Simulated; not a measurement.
# B_Si (+1) in a 72-atom cell of SiO2 (P3_121)

One charge state (+1) of a substitutional impurity in SiO2 (P3_121), run in a cell of 72 host atoms with 1 Si taken out and 1 B put in.

Calculated with an electronic-structure code; plane-wave PAW DFT, r2SCAN; relaxation and single points of a defect supercell at fixed charge in a uniform background.

## (1) The structure

The cell holds 72 atoms: 23 Si, 48 O and 1 B. Cell: a = 9.842 Å, b = 9.842 Å, c = 10.833 Å, α = 90.0°, β = 90.0°, γ = 120.0°. It derives from SiO2 (space group P3_121). Nearest the centre at fractional (0.266, 0.266, 0.500): B10 at 0.00 Å, O9 at 1.61 Å, O14 at 1.61 Å, O16 at 1.62 Å, O4 at 1.62 Å, Si30 at 3.06 Å, Si38 at 3.06 Å, Si12 at 3.06 Å. The cell carries charge +1.

Screening for the image-charge correction: ε∞ = (2.49, 2.49, 2.52), ε0 = (4.64, 4.64, 4.86), computed on the host (DFPT, PBEsol, on the r2SCAN cell), and a cell off the functional's own equilibrium shifts the ionic part.

The cell's shortest repeat is 9.8 Å.

## (2) Geometry, r2SCAN

Random displacements of about 0.05 Å break the site symmetry at the start, so that the relaxation can reach a distorted minimum if there is one. Forces are taken at one point at (¼, ¼, ¼). The cell holds 1 electron fewer than the neutral one, with a uniform background that keeps it neutral on the whole.

A first try with fixed occupations did not converge (80 cycles in all, 48 s). This run has a Fermi–Dirac width of 0.01 eV.

The input, qp1.relax_smeared/input.yaml:

```yaml
crystal:
  lattice:
    - [9.84220413, 0.0, 0.0]
    - [-4.92110207, 8.52359881, 0.0]
    - [0.0, 0.0, 10.83306953]
  atoms:
    - { symbol: Si, position: [0.26551436, 0.26551436, 0.0] }
    - { symbol: Si, position: [0.0, 0.23448564, 0.33333333] }
    - { symbol: Si, position: [0.23448564, 0.0, 0.16666667] }
    - { symbol: O, position: [0.13451903, 0.2066065, 0.39229212] }
    - { symbol: O, position: [0.2933935, 0.42791253, 0.05895878] }
    - { symbol: O, position: [0.07208747, 0.36548097, 0.22562545] }
    - { symbol: O, position: [0.2066065, 0.13451903, 0.10770788] }
    - { symbol: O, position: [0.36548097, 0.07208747, 0.27437455] }
    - { symbol: O, position: [0.42791253, 0.2933935, 0.44104122] }
    - { symbol: B, position: [0.26551436, 0.26551436, 0.5] }
    - { symbol: Si, position: [0.0, 0.23448564, 0.83333333] }
    - { symbol: Si, position: [0.23448564, 0.0, 0.66666667] }
    - { symbol: O, position: [0.13451903, 0.2066065, 0.89229212] }
    - { symbol: O, position: [0.2933935, 0.42791253, 0.55895878] }
    - { symbol: O, position: [0.07208747, 0.36548097, 0.72562545] }
    - { symbol: O, position: [0.2066065, 0.13451903, 0.60770788] }
    - { symbol: O, position: [0.36548097, 0.07208747, 0.77437455] }
    - { symbol: O, position: [0.42791253, 0.2933935, 0.94104122] }
    - { symbol: Si, position: [0.26551436, 0.76551436, 0.0] }
    - { symbol: Si, position: [0.0, 0.73448564, 0.33333333] }
    - { symbol: Si, position: [0.23448564, 0.5, 0.16666667] }
    - { symbol: O, position: [0.13451903, 0.7066065, 0.39229212] }
    - { symbol: O, position: [0.2933935, 0.92791253, 0.05895878] }
    - { symbol: O, position: [0.07208747, 0.86548097, 0.22562545] }
    - { symbol: O, position: [0.2066065, 0.63451903, 0.10770788] }
    - { symbol: O, position: [0.36548097, 0.57208747, 0.27437455] }
    - { symbol: O, position: [0.42791253, 0.7933935, 0.44104122] }
    - { symbol: Si, position: [0.26551436, 0.76551436, 0.5] }
    - { symbol: Si, position: [0.0, 0.73448564, 0.83333333] }
    - { symbol: Si, position: [0.23448564, 0.5, 0.66666667] }
    - { symbol: O, position: [0.13451903, 0.7066065, 0.89229212] }
    - { symbol: O, position: [0.2933935, 0.92791253, 0.55895878] }
    - { symbol: O, position: [0.07208747, 0.86548097, 0.72562545] }
    - { symbol: O, position: [0.2066065, 0.63451903, 0.60770788] }
    - { symbol: O, position: [0.36548097, 0.57208747, 0.77437455] }
    - { symbol: O, position: [0.42791253, 0.7933935, 0.94104122] }
    - { symbol: Si, position: [0.76551436, 0.26551436, 0.0] }
    - { symbol: Si, position: [0.5, 0.23448564, 0.33333333] }
    - { symbol: Si, position: [0.73448564, 0.0, 0.16666667] }
    - { symbol: O, position: [0.63451903, 0.2066065, 0.39229212] }
    - { symbol: O, position: [0.7933935, 0.42791253, 0.05895878] }
    - { symbol: O, position: [0.57208747, 0.36548097, 0.22562545] }
    - { symbol: O, position: [0.7066065, 0.13451903, 0.10770788] }
    - { symbol: O, position: [0.86548097, 0.07208747, 0.27437455] }
    - { symbol: O, position: [0.92791253, 0.2933935, 0.44104122] }
    - { symbol: Si, position: [0.76551436, 0.26551436, 0.5] }
    - { symbol: Si, position: [0.5, 0.23448564, 0.83333333] }
    - { symbol: Si, position: [0.73448564, 0.0, 0.66666667] }
    - { symbol: O, position: [0.63451903, 0.2066065, 0.89229212] }
    - { symbol: O, position: [0.7933935, 0.42791253, 0.55895878] }
    - { symbol: O, position: [0.57208747, 0.36548097, 0.72562545] }
    - { symbol: O, position: [0.7066065, 0.13451903, 0.60770788] }
    - { symbol: O, position: [0.86548097, 0.07208747, 0.77437455] }
    - { symbol: O, position: [0.92791253, 0.2933935, 0.94104122] }
    - { symbol: Si, position: [0.76551436, 0.76551436, 0.0] }
    - { symbol: Si, position: [0.5, 0.73448564, 0.33333333] }
    - { symbol: Si, position: [0.73448564, 0.5, 0.16666667] }
    - { symbol: O, position: [0.63451903, 0.7066065, 0.39229212] }
    - { symbol: O, position: [0.7933935, 0.92791253, 0.05895878] }
    - { symbol: O, position: [0.57208747, 0.86548097, 0.22562545] }
    - { symbol: O, position: [0.7066065, 0.63451903, 0.10770788] }
    - { symbol: O, position: [0.86548097, 0.57208747, 0.27437455] }
    - { symbol: O, position: [0.92791253, 0.7933935, 0.44104122] }
    - { symbol: Si, position: [0.76551436, 0.76551436, 0.5] }
    - { symbol: Si, position: [0.5, 0.73448564, 0.83333333] }
    - { symbol: Si, position: [0.73448564, 0.5, 0.66666667] }
    - { symbol: O, position: [0.63451903, 0.7066065, 0.89229212] }
    - { symbol: O, position: [0.7933935, 0.92791253, 0.55895878] }
    - { symbol: O, position: [0.57208747, 0.86548097, 0.72562545] }
    - { symbol: O, position: [0.7066065, 0.63451903, 0.60770788] }
    - { symbol: O, position: [0.86548097, 0.57208747, 0.77437455] }
    - { symbol: O, position: [0.92791253, 0.7933935, 0.94104122] }
  host:
    repeats: [2, 2, 2]
    atoms:
      - { symbol: Si, position: [0.53102872, 0.53102872, 0.0] }
      - { symbol: Si, position: [0.0, 0.46897128, 0.66666667] }
      # ... 7 more atoms of the perfect host
total_charge: 1
basis:
  ecutwfc: 500
  xc_grid: 2
hamiltonian:
  xc: r2scan
  pseudopotentials: { kind: paw, paw: { folder: soft_1 } }
kpoints:
  mp_grid: { grid: [1, 1, 1], shift: [0.25, 0.25, 0.25] }
scf:
  occupations: { method: fermi_dirac, width: 0.01 }
  max_iter: 80
output:
  forces: true
  charged_corrections:
    epsilon: [2.49, 2.49, 2.52]
    static_epsilon: [4.64, 4.64, 4.86]
    defect_position: [0.265514, 0.265514, 0.5]
relax:
  f_tol: 0.02
  max_steps: 80
  random_displacement: { amplitude: 0.05, seed: 956 }
checkpoint:
  write: "../qp1.relax_smeared.run"
  compress: false
  write_wavefunctions: true
  write_every: 100000
```

Started as:

```bash
dft run input.yaml --threads 8 --pin off --max-ram 22609MiB --backend cpu --events-out ev --progress --plain --runs-dir out
```

Numbers of over 12 decimals in the logs are rounded to 6 here.

Log:

```text
[... repeated set-up lines and file paths are left out, and long positions are rounded to six places ...]
Engine: dft, aarch64-unknown-linux-gnu
Pseudopotentials: kind: paw
Pseudopotential: Si, paw, valence charge 4, recommended cutoff 500 eV (meta_gga), soft_1/Si.paw
Pseudopotential: O, paw, valence charge 6, recommended cutoff 500 eV (meta_gga), soft_1/O.paw
Pseudopotential: B, paw, valence charge 3, recommended cutoff 500 eV (meta_gga), soft_1/B.paw
Functional definition: r2SCAN
  parameter k0 = 0.174
  parameter k1 = 0.065
  parameter a1 = 4.9479
  exchange = r2scan_x(k0 = k0, k1 = k1, a1 = a1)
  correlation = r2scan_c
Crystal: 72 atoms, lattice volume = 908.797 Å³
Basis set: ecut = 500 eV, 23025 PW (Γ), exchange–correlation on 144×144×160 points (8 copies of the dense FFT grid, shifted against one another)
Bands: 263, of which v1, the nominal top of the filled ones, is band 191 counted from 1 (190 counted from 0)
Symmetry: 1 space group operations
k-points: 1
Non-local potential: Si, projectors of the file, l = 0: 2, l = 1: 2, l = 2: 1
Non-local potential: O, projectors of the file, l = 0: 2, l = 1: 2, l = 2: 1
Non-local potential: B, projectors of the file, l = 0: 2, l = 1: 2, l = 2: 1
PAW form: soft (Blöchl's): semilocal exchange-correlation on the pseudo side does not see the compensation charge
PAW frozen core: Si, regenerated for the run's functional (the file was generated under x = pbe(κ = 0.804, μ = 0.219515), c = pbe(β = 0.066725))
PAW frozen core: O, regenerated for the run's functional (the file was generated under x = pbe(κ = 0.804, μ = 0.219515), c = pbe(β = 0.066725))
PAW frozen core: B, regenerated for the run's functional (the file was generated under x = pbe(κ = 0.804, μ = 0.219515), c = pbe(β = 0.066725))
PAW one-centre angular grid: Si, 302 points (default); XC on 160 Gauss nodes
PAW one-centre angular grid: O, 302 points (default); XC on 160 Gauss nodes
PAW one-centre angular grid: B, 302 points (default); XC on 223 of its mesh's 2233 points in the sphere
Initial density: superposition of atomic densities (chi_scale 0.1, normalization cell, long waves kept (reshape's long-wave potential 0.09 eV rms))
Initial wavefunctions: pseudopotential atomic-orbital guess
Functional: x = r2scan, c = r2scan; τ floored in thin density (d = 2e-4 eV/Å³)
SCF iter   1: F=—  HF=-42264.289223 eV  |F-HF|=—  |Δ(HF+E_count)|=         —  Δρ=1.35e-1  dr2=1.55e2  dr2_τ=1.64e1  ethr=3.10e-3  ⟨swp⟩=6.0  Hψ=1172  notcnv=0  defer=34
preconditioner: auto → Resta (q_TF=auto, 2.361 Å⁻¹)  ε∞=2.6  [insulator: Δε(μ)=0.140 eV  Ē_g=19.033 eV  σ=0.010 eV  W_gap=1.00  n_scr=212 (ndim 8)  ℏωp=24.1 eV  f_vac=0.005  D(μ)=0.36/eV (n_scr^D=0)  ε∞_Penn≈2.6]
SCF iter   2: F=—  HF=-42232.436066 eV  |F-HF|=—  |Δ(HF+E_count)|=    3.19e1  Δρ=5.58e-2  dr2=2.12e1  dr2_τ=4.21e0  ethr=3.10e-3  ⟨swp⟩=4.0  Hψ=646  notcnv=0  defer=67
SCF iter   3: F=—  HF=-42233.638137 eV  |F-HF|=—  |Δ(HF+E_count)|=    1.20e0  Δρ=3.90e-2  dr2=1.28e1  dr2_τ=1.04e0  ethr=3.10e-3  ⟨swp⟩=3.0  Hψ=457  notcnv=0  defer=67
SCF iter   4: F=—  HF=-42233.742731 eV  |F-HF|=—  |Δ(HF+E_count)|=   1.05e-1  Δρ=2.81e-2  dr2=6.87e0  dr2_τ=5.60e-1  ethr=3.10e-3  ⟨swp⟩=2.0  Hψ=499  notcnv=0  defer=67
SCF iter   5: F=—  HF=-42233.231317 eV  |F-HF|=—  |Δ(HF+E_count)|=   5.11e-1  Δρ=1.96e-2  dr2=5.46e0  dr2_τ=2.41e-1  ethr=1.80e-3  ⟨swp⟩=2.0  Hψ=307  notcnv=0  defer=67
SCF iter   6: F=—  HF=-42233.290392 eV  |F-HF|=—  |Δ(HF+E_count)|=   5.91e-2  Δρ=2.44e-2  dr2=6.81e0  dr2_τ=2.36e-1  ethr=1.43e-3  ⟨swp⟩=3.0  Hψ=301  notcnv=0  defer=67
SCF iter   7: F=—  HF=-42233.532501 eV  |F-HF|=—  |Δ(HF+E_count)|=   2.42e-1  Δρ=2.02e-2  dr2=4.78e0  dr2_τ=3.05e-1  ethr=1.43e-3  ⟨swp⟩=2.0  Hψ=307  notcnv=0  defer=67
SCF iter   8: F=—  HF=-42233.205565 eV  |F-HF|=—  |Δ(HF+E_count)|=   3.27e-1  Δρ=1.33e-2  dr2=2.16e0  dr2_τ=7.44e-2  ethr=1.25e-3  ⟨swp⟩=2.0  Hψ=198  notcnv=0  defer=67
SCF iter   9: F=—  HF=-42233.003790 eV  |F-HF|=—  |Δ(HF+E_count)|=   2.02e-1  Δρ=7.84e-3  dr2=8.22e-1  dr2_τ=1.86e-2  ethr=5.65e-4  ⟨swp⟩=4.0  Hψ=312  notcnv=0  defer=65
SCF iter  10: F=—  HF=-42232.973186 eV  |F-HF|=—  |Δ(HF+E_count)|=   3.06e-2  Δρ=1.31e-2  dr2=1.90e0  dr2_τ=6.73e-2  ethr=2.15e-4  ⟨swp⟩=3.0  Hψ=209  notcnv=0  defer=65  recentre
SCF iter  11: F=—  HF=-42232.968379 eV  |F-HF|=—  |Δ(HF+E_count)|=   4.81e-3  Δρ=1.09e-2  dr2=1.47e0  dr2_τ=3.84e-2  ethr=2.15e-4  ⟨swp⟩=3.0  Hψ=302  notcnv=0  defer=65
SCF iter  12: F=—  HF=-42232.907786 eV  |F-HF|=—  |Δ(HF+E_count)|=   6.06e-2  Δρ=4.39e-3  dr2=3.06e-1  dr2_τ=1.11e-2  ethr=2.15e-4  ⟨swp⟩=3.0  Hψ=203  notcnv=0  defer=65
SCF iter  13: F=—  HF=-42232.903128 eV  |F-HF|=—  |Δ(HF+E_count)|=   4.66e-3  Δρ=4.95e-3  dr2=2.39e-1  dr2_τ=1.25e-2  ethr=8.02e-5  ⟨swp⟩=3.0  Hψ=205  notcnv=0  defer=65
SCF iter  14: F=—  HF=-42232.894698 eV  |F-HF|=—  |Δ(HF+E_count)|=   8.43e-3  Δρ=2.99e-3  dr2=1.44e-1  dr2_τ=4.19e-3  ethr=6.24e-5  ⟨swp⟩=1.0  Hψ=303  notcnv=0  defer=65
SCF iter  15: F=—  HF=-42232.897852 eV  |F-HF|=—  |Δ(HF+E_count)|=   3.15e-3  Δρ=2.44e-3  dr2=1.03e-1  dr2_τ=3.49e-3  ethr=3.78e-5  ⟨swp⟩=3.0  Hψ=205  notcnv=0  defer=65
SCF iter  16: F=—  HF=-42232.892974 eV  |F-HF|=—  |Δ(HF+E_count)|=   4.88e-3  Δρ=1.62e-3  dr2=4.99e-2  dr2_τ=7.44e-4  ethr=2.69e-5  ⟨swp⟩=1.0  Hψ=198  notcnv=0  defer=65
SCF iter  17: F=—  HF=-42232.891202 eV  |F-HF|=—  |Δ(HF+E_count)|=   1.77e-3  Δρ=1.15e-3  dr2=1.46e-2  dr2_τ=8.30e-4  ethr=1.31e-5  ⟨swp⟩=3.0  Hψ=205  notcnv=0  defer=65
SCF iter  18: F=—  HF=-42232.890731 eV  |F-HF|=—  |Δ(HF+E_count)|=   4.71e-4  Δρ=3.51e-4  dr2=1.40e-3  dr2_τ=5.23e-5  ethr=3.83e-6  ⟨swp⟩=1.0  Hψ=198  notcnv=0  defer=65
SCF iter  19: F=—  HF=-42232.891473 eV  |F-HF|=—  |Δ(HF+E_count)|=   7.42e-4  Δρ=2.90e-4  dr2=9.55e-4  dr2_τ=5.09e-5  ethr=3.66e-7  ⟨swp⟩=1.0  Hψ=198  notcnv=0  defer=65
SCF iter  20: F=—  HF=-42232.891466 eV  |F-HF|=—  |Δ(HF+E_count)|=   6.63e-6  Δρ=1.18e-4  dr2=1.08e-4  dr2_τ=9.17e-6  ethr=2.50e-7  ⟨swp⟩=1.0  Hψ=198  notcnv=0  defer=65
SCF iter  21: F=—  HF=-42232.891479 eV  |F-HF|=—  |Δ(HF+E_count)|=   1.28e-5  Δρ=1.51e-4  dr2=2.01e-4  dr2_τ=1.14e-5  ethr=2.83e-8  ⟨swp⟩=1.0  Hψ=263  notcnv=0  defer=65
SCF iter  22: F=—  HF=-42232.891481 eV  |F-HF|=—  |Δ(HF+E_count)|=   1.95e-6  Δρ=8.88e-5  dr2=8.70e-5  dr2_τ=5.15e-6  ethr=2.83e-8  ⟨swp⟩=2.0  Hψ=199  notcnv=0  defer=65
SCF iter  23: F=-42232.891483 eV  HF=-42232.891483 eV  |F-HF|=7.21e-7  |Δ(HF+E_count)|=   1.65e-6  Δρ=3.04e-5  dr2=6.61e-6  dr2_τ=7.21e-7  ethr=2.62e-9  ⟨swp⟩=3.0  Hψ=799  notcnv=0
SCF 1 converged in 23 iterations: F = -42232.891483 eV  dr2 = 6.61e-6
[...]
relax step   4: F+E_penalty+E_count = -42236.94399548 eV  Δ(F+E_penalty+E_count) = -5.038e-2 eV  max|allowed force component| = 2.813e-1 eV/Å  Δτ_max = 0.1353 Å  (16 SCF iters, dr2 threshold 4.80e-6 eV, accepted)
relax step   5: F+E_penalty+E_count = -42236.95538894 eV  Δ(F+E_penalty+E_count) = -1.139e-2 eV  max|allowed force component| = 6.933e-2 eV/Å  Δτ_max = 0.0895 Å  (10 SCF iters, dr2 threshold 4.95e-6 eV, accepted)
relax step   6: F+E_penalty+E_count = -42236.95711422 eV  Δ(F+E_penalty+E_count) = -1.725e-3 eV  max|allowed force component| = 3.518e-2 eV/Å  Δτ_max = 0.0226 Å  (14 SCF iters, accepted)
SCF iter   1: F=—  HF=-42236.956422 eV  |F-HF|=—  |Δ(HF+E_count)|=         —  Δρ=4.03e-4  dr2=9.01e-4  dr2_τ=3.94e-3  ethr=3.96e-6  ⟨swp⟩=5.0  Hψ=731  notcnv=0  defer=67
SCF iter   2: F=—  HF=-42236.956705 eV  |F-HF|=—  |Δ(HF+E_count)|=   2.83e-4  Δρ=3.76e-4  dr2=5.06e-4  dr2_τ=3.30e-5  ethr=2.36e-7  ⟨swp⟩=2.0  Hψ=499  notcnv=0  defer=67
SCF iter   3: F=—  HF=-42236.956689 eV  |F-HF|=—  |Δ(HF+E_count)|=   1.58e-5  Δρ=1.18e-4  dr2=1.23e-4  dr2_τ=2.93e-6  ethr=1.32e-7  ⟨swp⟩=2.0  Hψ=198  notcnv=0  defer=67
SCF iter   4: F=—  HF=-42236.956665 eV  |F-HF|=—  |Δ(HF+E_count)|=   2.41e-5  Δρ=6.07e-5  dr2=5.76e-5  dr2_τ=6.39e-7  ethr=3.21e-8  ⟨swp⟩=1.0  Hψ=196  notcnv=0  defer=67
SCF iter   5: F=—  HF=-42236.957405 eV  |F-HF|=—  |Δ(HF+E_count)|=   7.40e-4  Δρ=4.53e-5  dr2=2.76e-5  dr2_τ=3.45e-7  ethr=1.51e-8  ⟨swp⟩=1.0  Hψ=196  notcnv=0  defer=67
SCF iter   6: F=—  HF=-42236.957402 eV  |F-HF|=—  |Δ(HF+E_count)|=   2.23e-6  Δρ=2.84e-5  dr2=9.80e-6  dr2_τ=2.14e-7  ethr=7.21e-9  ⟨swp⟩=1.0  Hψ=196  notcnv=0  defer=67
SCF iter   7: F=—  HF=-42236.957402 eV  |F-HF|=—  |Δ(HF+E_count)|=   2.58e-7  Δρ=1.87e-5  dr2=4.11e-6  dr2_τ=8.60e-8  ethr=2.56e-9  ⟨swp⟩=1.0  Hψ=196  notcnv=0  defer=67
SCF iter   8: F=—  HF=-42236.957402 eV  |F-HF|=—  |Δ(HF+E_count)|=   2.30e-7  Δρ=1.32e-5  dr2=2.25e-6  dr2_τ=3.40e-8  ethr=1.08e-9  ⟨swp⟩=1.0  Hψ=196  notcnv=0  defer=67
SCF iter   9: F=—  HF=-42236.957402 eV  |F-HF|=—  |Δ(HF+E_count)|=   1.78e-7  Δρ=7.67e-6  dr2=6.09e-7  dr2_τ=1.67e-8  ethr=5.88e-10  ⟨swp⟩=1.0  Hψ=196  notcnv=0  defer=67
SCF iter  10: F=—  HF=-42236.957402 eV  |F-HF|=—  |Δ(HF+E_count)|=   4.73e-8  Δρ=4.96e-6  dr2=2.77e-7  dr2_τ=5.30e-9  ethr=1.59e-10  ⟨swp⟩=3.0  Hψ=390  notcnv=0  defer=67
SCF iter  11: F=—  HF=-42236.957402 eV  |F-HF|=—  |Δ(HF+E_count)|=   1.56e-8  Δρ=2.84e-6  dr2=1.06e-7  dr2_τ=1.45e-9  ethr=7.24e-11  ⟨swp⟩=1.0  Hψ=196  notcnv=0  defer=67
SCF iter  12: F=-42236.957402 eV  HF=-42236.957402 eV  |F-HF|=3.79e-8  |Δ(HF+E_count)|=   1.22e-8  Δρ=2.06e-6  dr2=4.51e-8  dr2_τ=9.28e-10  ethr=2.62e-11  ⟨swp⟩=4.0  Hψ=664  notcnv=0
SCF 7 converged in 12 iterations: F = -42236.957402 eV  dr2 = 4.51e-8
relax step   7: F+E_penalty+E_count = -42236.95740167 eV  Δ(F+E_penalty+E_count) = -2.874e-4 eV  max|allowed force component| = 1.967e-2 eV/Å  Δτ_max = 0.0047 Å  (12 SCF iters, accepted)
NSCF: frozen V_eff on 1 k-points
the band table was solved once a step of the walk had ended and its energy, with any forces and stress, was formed, with the checks that follow a solve (1243 applications of the Hamiltonian). They found nothing against the state; [...]
iter 1 solved again at ethr=1.20e-11 eV; its pass at ethr=3.10e-3 eV (dr2=4.59e-8 eV) is discarded
SCF iter   1: F=—  HF=-42236.957402 eV  |F-HF|=—  |Δ(HF+E_count)|=         —  Δρ=2.06e-6  dr2=4.51e-8  dr2_τ=9.27e-10  ethr=1.20e-11  ⟨swp⟩=1.0  Hψ=732  notcnv=0
SCF iter   2: F=-42236.957402 eV  HF=-42236.957402 eV  |F-HF|=2.31e-8  |Δ(HF+E_count)|=   1.56e-9  Δρ=1.56e-6  dr2=2.67e-8  dr2_τ=4.79e-10  ethr=1.18e-11  ⟨swp⟩=3.0  Hψ=604  notcnv=0
SCF 8 converged in 2 iterations: F = -42236.957402 eV  dr2 = 2.67e-8
NSCF: frozen V_eff on 1 k-points
the band table was solved once a step of the walk had ended and its energy, with any forces and stress, was formed, with the checks that follow a solve (932 applications of the Hamiltonian). They found nothing against the state; [...]
SCF converged after 2 iterations
Free energy (F): -42236.957402 eV
Harris-Foulkes:  -42236.957402 eV  (|F-HF|=2.31e-8)
Internal energy: -42236.936732 eV  (E = F + TS)
E sigma→0 (E₀):  -42236.947067 eV
Entropy (-TS):   -0.020669 eV (-0.287 meV/atom)
Fermi energy:    1.889467 eV
--- Per-component energies (eV) ---
  E_band       = -2003.737637
  E_kinetic    = 9375.896372
  E_local      = -23591.714974  (includes V_loc(G=0)·N_el)
  E_nonlocal   = 2975.662607
  E_hartree    = 8651.678208
  E_xc         = -4683.367067
  E_vxc        = -6190.020438  (∫ρ·V_xc dr)
  E_paw        = -19961.223489  (= ΣΔE_a)
  E_vpaw       = -2265.516159  (= ΣTr[D̂ρ^β])
  E_aug_tail   = 0.013433  (compensation charges beyond the density's cutoff)
  E_vtau       = 388.584703  (kinetic-family band-sum trace: ∫τ·v_τ [+ j·A + Jᵃ·Aᵃ] dr)
  E_ewald      = -15000.572246
  E_core_change = -3.309578  (= ΣΔE_core)
  E_smearing   = -0.020669  (= −TS)
  E_closure    = -0.000000  (closes the sum)
  E_deformation_potential = 11.723310  (in the stress; not in F)
  Σ components = -42236.957402   (vs F -42236.957402, Δ=0.00e0)
--- Forces (eV/Å), atoms counted from 1 ---
  atom   1  Si    -0.00269954     0.00292055     0.00491516
  atom   2  Si     0.00154218    -0.00209394    -0.00061269
  [... 1 atom left out ...]
  atom   4  O      0.00358512     0.00144666    -0.00770911
  [... 4 atoms left out ...]
  atom   9  O     -0.01655010     0.00313453     0.01960034
  atom  10  B     -0.00859822    -0.00447371     0.00451027
  [... 1 atom left out ...]
  atom  12  Si    -0.00146601    -0.00536217     0.00229746
  [... 1 atom left out ...]
  atom  14  O     -0.00022696     0.00085374    -0.00899650
  [... 1 atom left out ...]
  atom  16  O      0.00551143     0.00807718    -0.00299868
  [... 13 atoms left out ...]
  atom  30  Si     0.00435807    -0.00288156     0.00509088
  [... 1 atom left out ...]
  atom  32  O      0.00098164     0.00135777    -0.00170497
  [... 5 atoms left out ...]
  atom  38  Si     0.00565700    -0.00720054    -0.01094292
  [... 34 atoms left out ...]
  max |Σ_I F_I| component: 5.76e-4 eV/Å
--- Charged-cell corrections in eV (Makov–Payne, q = +1.000 e, ε = [4.640, 4.640, 4.860]) ---
  F (periodic)     = -42236.957402  (uncorrected; the corrections below are reported, never added to it)
  E_corr1          = +0.447975  (monopole, q²α_M/2ε̄L, of the cell on which ε is isotropic)
  F Makov-Payne    = -42236.509427  (F + E_corr1; no measured alignment; for a localised charge, not one spread in a band: unchecked)
  no potential alignment in this run, which stands beside a crystal: run the host's input off dft write-host-input, and read the two finished runs by dft place-levels (neither reads a slab, a wire or a sheet, whose cell leaves a vacuum)
--- Band table (eV) ---
  k-point 0: bands = ["-18.3938", "-18.2197", "-18.1811", "-18.1441", [... 255 left out ...] "14.7851", "14.8590", "14.9307", "14.9647"]
--- Relaxed structure (7 steps of the walk, 7 accepted, 0 SCFs on fresh bases) ---
  F+E_penalty+E_count = -42236.95740167 eV   max|allowed force component| = 1.967e-2 eV/Å
  atoms:
    - { symbol: Si, position: [0.261396, 0.261083, 0.000414] }
    - { symbol: Si, position: [0.003902, 0.233187, 0.341351] }
    [... 1 atom left out ...]
    - { symbol: O, position: [0.137755, 0.206472, 0.406361] }
    [... 4 atoms left out ...]
    - { symbol: O, position: [0.405803, 0.286239, 0.445004] }
    - { symbol: B, position: [0.259716, 0.259239, 0.500801] }
    [... 1 atom left out ...]
    - { symbol: Si, position: [0.234332, 0.003300, 0.660371] }
    [... 1 atom left out ...]
    - { symbol: O, position: [0.285691, 0.405165, 0.556099] }
    [... 1 atom left out ...]
    - { symbol: O, position: [0.208713, 0.138125, 0.595796] }
    [... 13 atoms left out ...]
    - { symbol: Si, position: [0.235340, 0.487265, 0.662293] }
    [... 1 atom left out ...]
    - { symbol: O, position: [0.286995, 0.917943, 0.559830] }
    [... 5 atoms left out ...]
    - { symbol: Si, position: [0.487426, 0.235203, 0.338747] }
    [... 34 atoms left out ...]
```

Wall time 1.9 min (8 threads of Arm Neoverse V2, shared host); peak memory 2.2 GiB; 14 min of CPU time.

(Part 1 of 2 ends here.)

[Logs are printed without paths, hosts, clocks, repeated set-up lines and the standing remarks that a program may print on its own settings, such as how far it seeks lower states.]

[Hosts, paths, dates, database ids (printed as entryN), source tags and the programs' standing remarks are cut or masked in the printed files.]

[A defect's name tells the site on which it was built; relaxed atoms can leave that site.]

[For some hosts the program warned that the k-mesh of the response run may be too coarse for force constants and the static dielectric constant; such warnings are not shown here.]
